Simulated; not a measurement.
## CaSnO3 (Megawite): a many-body input that goes wrong, and its mend

Aim: the G0W0 gap of CaSnO3 (Megawite). The first input has a fault.

Calculated with an electronic-structure code; G0W0 on LDA, plane waves, PAW.

### Step 1. The structure

Symmetry: Pnma, No. 62, orthorhombic system. The conventional cell has a = 5.681 Å, b = 7.906 Å, c = 5.532 Å, α = 90.00°, β = 90.00°, γ = 90.00°. Nearest to Ca lie 8 O at 2.34 to 2.79 Å. Nearest to Sn lie 6 O at 2.06 Å. Nearest to O lie 2 Sn at 2.06 Å and 2 Ca at 2.34 to 2.41 Å. O has 2 Sn at 2.06 Å and 3 Ca at 2.36 to 2.79 Å nearest. Farther neighbours and most contacts between anions are not listed.

The cell and positions come from the Crystallography Open Database and are kept as given unless a step says otherwise. The default PAW set here is soft_2. Its files were made with PBE.

### Step 2. First try

The input, input.yaml:

```yaml
crystal:
  lattice:
    - [5.681, 0.0, 0.0]
    - [0.0, 7.906, 0.0]
    - [0.0, 0.0, 5.532]
  atoms:
    - { symbol: Ca, position: [0.0509, 0.25, 0.9869] }
    - { symbol: Ca, position: [0.9491, 0.75, 0.0131] }
    - { symbol: Ca, position: [0.4491, 0.75, 0.4869] }
    - { symbol: Ca, position: [0.5509, 0.25, 0.5131] }
    - { symbol: Sn, position: [0.5, 0.0, 0.0] }
    - { symbol: Sn, position: [0.5, 0.5, 0.0] }
    - { symbol: Sn, position: [0.0, 0.0, 0.5] }
    - { symbol: Sn, position: [0.0, 0.5, 0.5] }
    - { symbol: O, position: [0.4615, 0.25, 0.0994] }
    - { symbol: O, position: [0.5385, 0.75, 0.9006] }
    - { symbol: O, position: [0.0385, 0.75, 0.5994] }
    - { symbol: O, position: [0.9615, 0.25, 0.4006] }
    - { symbol: O, position: [0.2981, 0.0514, 0.6992] }
    - { symbol: O, position: [0.7019, 0.5514, 0.3008] }
    - { symbol: O, position: [0.2019, 0.9486, 0.1992] }
    - { symbol: O, position: [0.7981, 0.4486, 0.8008] }
    - { symbol: O, position: [0.7019, 0.9486, 0.3008] }
    - { symbol: O, position: [0.2981, 0.4486, 0.6992] }
    - { symbol: O, position: [0.7981, 0.0514, 0.8008] }
    - { symbol: O, position: [0.2019, 0.5514, 0.1992] }
kpoints:
  mp_grid: { grid: [2, 2, 2] }
hamiltonian:
  xc: lda
scf:
  occupations: { method: fixed }
gw:
  n_empty_bands: 262
  ecut_chi: 60
  qp_bands: [v4, c4]
  qp_kpoints: band_edges
  screening: { model: ppm }
```

The run is started by

```bash
> dft run input.yaml --threads 24 --pin off --max-ram 82944MiB --backend cuda --events-out ev --progress --plain --runs-dir out --devices 1 --max-vram 78GiB
```

Numbers of over 12 decimals in the logs are rounded to 6 here.

Log:

```text
Error: YAML parse error: error: line 38 column 23: unknown variant `ppm`, expected one of godby_needs, contour_deformation
  --> <input>:38:23
   |
36 |   qp_bands: [v4, c4]
37 |   qp_kpoints: band_edges
38 |   screening: { model: ppm }
   |                       ^ unknown variant `ppm`, expected one of godby_needs, contour_deformation
```

Wall time 0.02 s (24 threads of Arm Neoverse V2, shared host); peak memory 0.018 GiB.

**What went wrong?**

The program refused the input before any cycle.

The program's message: “Error: YAML parse error: error: line 38 column 23: unknown variant `ppm`, expected one of godby_needs, contour_deformation”

The fault: unknown screening model. The program knows two models, a plasmon pole and contour deformation.

### Step 3. A better input

G0W0 replaces the xc potential by the self-energy, built once from these orbitals. Only a window of levels is corrected, while the sums run over the empty bands that the input names.

input.yaml, as its differences from that of step 2:

```diff
@@ -33,6 +33,6 @@
 gw:
-  n_empty_bands: 262
-  ecut_chi: 60
+  n_empty_bands: 434
+  ecut_chi: 84
   qp_bands: [v4, c4]
   qp_kpoints: band_edges
-  screening: { model: ppm }
+  screening: { model: contour_deformation }
```

Log:

```text
GPUs: using 1 of 1 available (devices: 1).
[...]
Crystal: 20 atoms, lattice volume = 248.464 Å³
Basis set: ecut = 420 eV, 4871 PW (Γ)
Bands: 104, of which v1, the nominal top of the filled ones, is band 84 counted from 1 (83 counted from 0)
Symmetry: 8 space group operations
[...]
k-points: 8
[...]
SCF iter   1: F=—  HF=-37288.880539 eV  |F-HF|=—  |Δ(HF+E_count)|=         —  Δρ=1.80e-2  dr2=6.89e-1  ethr=1.77e-3  ⟨swp⟩=4.6  Hψ=2919  notcnv=0  defer=138
[...]
SCF iter   8: F=-37288.688147 eV  HF=-37288.688148 eV  |F-HF|=5.85e-8  |Δ(HF+E_count)|=   1.28e-8  Δρ=5.56e-6  dr2=6.57e-8  ethr=5.95e-11  ⟨swp⟩=3.0  Hψ=1764  notcnv=0
SCF 1 converged in 8 iterations: F = -37288.688147 eV  dr2 = 6.57e-8
[...]
NSCF: frozen V_eff on 8 k-points
[...]
SCF converged after 8 iterations
[...]
0    88     14.6077    -8.9204    -4.7437   -15.5367  0.8118    16.5449    16.4804  root
     1    81      8.0150   -26.0567     4.7804   -20.8902  0.7518     7.6265     7.6290  root
     1    82      8.0150   -26.0567     4.7804   -20.8902  0.7518     7.6265     7.6290  root
     1    83      8.2107   -25.9489     5.0051   -20.4838  0.7497     7.7471     7.7507  root
     1    84      8.2107   -25.9489     5.0051   -20.4838  0.7497     7.7471     7.7507  root
     1    85     12.7145   -14.6396    -3.7077   -19.8827  0.8030    14.2813    14.2500  root
     1    86     12.7145   -14.6396    -3.7077   -19.8827  0.8030    14.2813    14.2500  root
     1    87     14.4087   -13.9277    -4.3553   -19.9859  0.7923    16.1604    16.1116  root
[...]
7    85     14.1247   -14.7307    -4.1589   -20.6067  0.7897    15.8930    15.8418  root
     7    86     14.1247   -14.7307    -4.1589   -20.6067  0.7897    15.8930    15.8418  root
     7    87     14.1247   -14.7307    -4.1589   -20.6067  0.7897    15.8930    15.8418  root
     7    88     14.1247   -14.7307    -4.1589   -20.6067  0.7897    15.8930    15.8418  root
```

Run time: 4.8 s. Hardware: 1 × NVIDIA GB200 (shared by 2 runs) with 24 threads; peak memory 1.9 GiB; 14 s of CPU time.

Reading the cycles: dr2 is the Hartree energy of the density residual (eV), the measure of convergence; HF is the Harris–Foulkes estimate of the energy, which meets the free energy F at convergence.

This step gave:

```yaml
bands_summed: 518
rpa_eps_infinity_on_this_mesh_eigenvalues: 4.422, 4.430, 4.619
plane_waves_in_the_screening_matrix: 427
q_points_in_the_mesh: 8
g0w0_gap_on_the_mesh: 4.112 eV
k_of_the_valence_top: -0.5, 0, -0.5
k_of_the_conduction_bottom: 0, 0, 0
starting_gap_on_the_mesh: 2.523 eV
z_at_the_valence_top: 0.7519
z_at_the_conduction_bottom: 0.8047
least_direct_g0w0_gap_on_the_computed_points: 4.205 eV
```

The gap on the mesh goes from 2.52 eV to 4.11 eV, a correction of +1.59 eV. Between the two edge states, bare exchange in place of the xc potential would open the gap by 9.21 eV, and correlation takes back 7.62 eV.

### Step 4. Outcome

| Property | Result |
| --- | --- |
| first try | refused after 0.02 s |
| better run | G0W0 gap on the mesh 4.11 eV (2×2×2 mesh, 434 empty bands, screening to 84 eV) |

The second run differs in: empty bands, screening cutoff (eV) and frequency model. Bands and cutoff are finite, so the gap is not at the basis limit. The miss can reach some tenths of an eV and take either sign; the mesh is an error of its own. The 2×2×2 mesh is coarse for this cell (its supercell is 11 Å along the shortest edge). The RPA ε∞ on it, from the LDA start, is 4.42, 4.43 and 4.62; such meshes misread the long-range screening, most where the gap is narrow. The many-body steps are scalar-relativistic: spin-orbit coupling is not in them.

[Paths, hosts, dates, memory and timing lines, banners, echoed tables and standing remarks are left out of the program output.]

[Logs are printed without paths, hosts, clocks, repeated set-up lines and the standing remarks that a program may print on its own settings, such as how far it seeks lower states.]

[Runs of the session that timed out or met a known fault of the program may be left out.]

[Cells called generated may have been cut or substituted from an entry of the Crystallography Open Database or the Materials Project.]

[Hosts, paths, dates, database ids (printed as entryN), source tags and the programs' standing remarks are cut or masked in the printed files.]
